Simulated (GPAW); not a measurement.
# BeTe: what the settings do to the optical spectrum, part 2 of 2

Settings are changed, step by step, from a base run on BeTe. The cell comes from an older database entry, whose edges can differ from later determinations, mostly by under a per cent.

GPAW 26.7.0; DFT, PBE, plane-wave PAW (GPAW data sets), scalar-relativistic, RPA, optical limit.

So far, electronic dielectric constant ε∞, mean over x, y and z (by symmetry where fewer were run): step 4 (dielectric function, RPA) 7.02.

The database entry behind the starting cell differs from later determinations by our own check (an axis about 1.5 % short against later determinations), so it need not match the best structure at ambient conditions.

### Step 8. Coarser mesh, 8×8×8

A change of the response mesh tests the sum over the zone.

This step: DFT, PBE, plane-wave PAW (GPAW data sets), scalar-relativistic, bands at fixed density (GPAW 26.7.0).

Input file nscf.py:

```python
from ase.dft.bandgap import bandgap
from gpaw import GPAW, FermiDirac

calc = GPAW('gs.gpw').fixed_density(kpts={'size': (8, 8, 8), 'gamma': True}, nbands=33, convergence={'bands': 27},
                                    occupations=FermiDirac(0.001), txt='nscf.txt')
print('gap (eV)', bandgap(calc, output=None)[0])
print('direct gap (eV)', bandgap(calc, direct=True, output=None)[0])
print('top band over the Fermi level (eV)', min(calc.get_eigenvalues(kpt=k)[26] for k in range(len(calc.get_ibz_k_points()))) - calc.get_fermi_level())
calc.write('full.gpw', mode='all')
```

On the command line:

```sh
> OMP_NUM_THREADS=1 python nscf.py
```

Numbers of over 12 decimals in the logs are rounded to 6 here.

What it wrote:

```text
Diagonalizing LCAO Hamiltonian
Converting LCAO to pw mode
convergence criteria:
- Maximum integral of absolute [eigenst]ate change: 4e-08 eV^2 / valence electron
maximum number of iterations: 150

SCF iterations
|iter     |      energy | eigst |  dens |
|iter:   1||             | +3.48 |       |
|iter:   2||             | +1.95 |       |
|iter:   3||             | +0.03 |       |
[...]
|iter:   8||             | -6.01 |       |
|iter:   9||             | -6.93 |       |
|iter:  10||             | -7.50c|       |
SCF steps: 10
  __  _  _
 | _ |_)|_||  |
 |__||  | ||/\| - 26.7.0

Versions:
  Python: 3.12.14
  ASE:    3.29.0
  Numpy:  2.5.5
  Scipy:  1.18.1
  Libxc:  7.0.0

Input parameters:
  mode=PW(ecut=400.0),
  convergence={'bands': 27},
  gpts=array([20, 20, 20]),
  kpts=MonkhorstPack(size=(8, 8, 8), gamma=True),
  maxiter=150,
  nbands=33,
  occupations=Occupations(name='fermi-dirac', width=0.001, fixmagmom=False),
  parallel={},
  xc=XC(name='PBE')

--- standard output ---
gap (eV) 1.856752
direct gap (eV) 3.583906
top band over the Fermi level (eV) 27.462277
```

Elapsed: 12 s, on 1 thread of Arm Neoverse V2, shared host; peak memory 0.14 GiB.

Against step 3 (now k-mesh 8×8×8), the gap on the k-mesh stays at 1.86 eV.

### Step 9. Dielectric function on the coarser mesh, 8×8×8

The spectrum is a sum over the zone, so the mesh is the first thing to converge.

This step: DFT, PBE, plane-wave PAW (GPAW data sets), scalar-relativistic, RPA, optical limit (GPAW 26.7.0).

Input file df.py:

```python
from gpaw.response.df import DielectricFunction

df = DielectricFunction('full.gpw', frequencies={'type': 'nonlinear', 'domega0': 0.03, 'omega2': 8},
                        ecut=50,
                        eta=0.1,
                        nbands=27,
                        txt='df.txt')
for direction in ['x']:
    df.get_dielectric_function(xc='RPA', direction=direction, filename=f'df_{direction}.csv')
```

On the command line:

```sh
> OMP_NUM_THREADS=1 python df.py
```

What it wrote:

```text
Using integrator: PointIntegrator
NonLinearFrequencyDescriptor(from 0.000 to 48.339 eV, 461 points)
Nonperiodic BCs:  [False False False]
Using integrator: PointIntegrator
NonLinearFrequencyDescriptor(from 0.000 to 48.339 eV, 461 points)
Nonperiodic BCs:  [False False False]

Calculating chi0 body with:
    Ground state adapter containing:
    Number of spins: 1
    Number of kpoints: 512
    Number of irreducible kpoints: 29
    Number of completely occupied states: 4
    Number of partially occupied states: 4

    Linear response parametrization:
    q_c: [0.0, 0.0, 0.0]
[...]
Calculating chi0 optical extensions with:
    Ground state adapter containing:
    Number of spins: 1
    Number of kpoints: 512
    Number of irreducible kpoints: 29
    Number of completely occupied states: 4
    Number of partially occupied states: 4

    Linear response parametrization:
    Number of frequency points: 461
    Planewave cutoff: 50.0
    Number of bands: 27
    Number of planewaves: 27
    Broadening (eta): 0.1
Integrating chi0 head and wings.

Symmetries of q_c:
    Direct symmetries (Uq -> q): 24
    Indirect symmetries (TUq -> q): 24
In total 48 allowed symmetries.

29 groups of equivalent kpoints. 94.3359375% reduction.

Integral kind: spectral function wings
```

The job ended after 2.2 s (1 thread; peak memory 0.18 GiB).

Numbers from this step:

```
electronic dielectric constant ε∞, mean over x, y and z (by symmetry where fewer were run) : 7.147
```

The sum runs over mesh points 0.25 Å⁻¹ apart with no interpolation, so peaks are partly noise of the mesh and static values carry its error.

The Im ε has structure finer than the step of the table below, so its rows give means over 0.5 eV, whole bins alone (the curve runs from 0 to 15.0 eV). Peaks (eV: height): base run 5.12: 22.8, 5.47: 23.2; dielectric function on the coarser mesh, 8×8×8 5.12: 31.9, 5.82: 11.6, 6.71: 14.0.

The runs together. Table of Im ε by photon energy; means over each step:

| photon energy (eV) | base run | dielectric function on the coarser mesh, 8×8×8 |
| --- | --- | --- |
| 0.5 | 0.0207 | 0.0218 |
| 1.0 | 0.0441 | 0.0466 |
| 1.5 | 0.0739 | 0.0785 |
| 2.0 | 0.117 | 0.125 |
| 2.5 | 0.189 | 0.207 |
| 3.0 | 0.350 | 0.400 |
| 3.5 | 1.34 | 1.60 |
| 4.0 | 5.29 | 6.65 |
| 4.5 | 10.6 | 12.1 |
| 5.0 | 18.9 | 22.3 |
| 5.5 | 18.3 | 9.93 |
| 6.0 | 10.5 | 9.11 |
| 6.5 | 10.1 | 12.7 |
| 7.0 | 6.34 | 10.1 |
| 7.5 | 4.08 | 4.29 |
| 8.0 | 3.99 | 2.28 |
| 8.5 | 3.13 | 1.62 |
| 9.0 | 2.24 | 2.45 |
| 9.5 | 2.18 | 2.50 |
| 10.0 | 1.89 | 2.37 |
| 10.5 | 1.58 | 1.63 |
| 11.0 | 1.24 | 1.21 |
| 11.5 | 1.26 | 1.17 |
| 12.0 | 0.934 | 1.15 |
| 12.5 | 0.945 | 0.665 |
| 13.0 | 0.762 | 0.730 |
| 13.5 | 0.670 | 0.794 |
| 14.0 | 0.687 | 0.624 |
| 14.5 | 0.549 | 0.505 |

ε∞ goes from 7.02 to 7.15, in 22 % of the base run's time with the bands' step included (this step alone took 2.2 s, against 6.2 s).

### Step 10. Cost and result

Times include the step that made the bands; memory is that of the last step alone.

Times are for 1 thread of Arm Neoverse V2, shared host. Results by setting:

| no. | run | electronic dielectric constant ε∞, mean over x, y and z (by symmetry where fewer were run) | time | memory (GiB) |
| --- | --- | --- | --- | --- |
| 1 | dielectric function, RPA | 7.024 | 62 s | 0.19 |
| 2 | broadening, 0.5 eV | 6.976 | 62 s | 0.19 |
| 3 | long-range kernel, α = 0.8 with scissors of 1 eV | 8.737 | 62 s | 0.19 |
| 4 | local-field cutoff, 100 eV | 6.854 | 64 s | 0.44 |
| 5 | dielectric function on the coarser mesh, 8×8×8 (k not converged) | 7.147 | 14 s | 0.18 |

### Step 11. Outcome

| Quantity | Value |
| --- | --- |
| electronic dielectric constant ε∞, mean over x, y and z (by symmetry where fewer were run) (RPA) | 7.02 |
| main peak of Im epsilon, first axis | 5.48 eV |

What this shows: ε∞ moves most in “long-range kernel, α = 0.8 with scissors of 1 eV” (+24 %), “local-field cutoff, 100 eV” (-2 %) and “dielectric function on the coarser mesh, 8×8×8” (+2 %). It changes by under 1 % in “broadening, 0.5 eV”. On the mesh the gap is 1.86 eV and the least direct gap 3.58 eV, so on this mesh the band edges lie at different points. Across the runs of step 10 the electronic dielectric constant ε∞, mean over x, y and z (by symmetry where fewer were run) runs from 6.85 (local-field cutoff, 100 eV) to 8.74 (long-range kernel, α = 0.8 with scissors of 1 eV), while the wall time spans a factor of 4.6. In the base spectrum excitons and phonon-assisted transitions are missing; PBE gaps are as a rule too small, which pulls the onset down and ε∞ up. Long-range and bootstrap kernels model the attraction of electron and hole only roughly. Spin-orbit coupling is left out although heavy atoms are present. The sum runs over mesh points, so small or evenly spaced maxima can still be ripples of the mesh.

[Machine, clock and banner lines and Python warnings are left out of the logs.]

[Logs are printed without paths, hosts, clocks, repeated set-up lines and the standing remarks that a program may print on its own settings, such as how far it seeks lower states.]

[Hosts, paths, dates, database ids (printed as entryN), source tags and the programs' standing remarks are cut or masked in the printed files.]
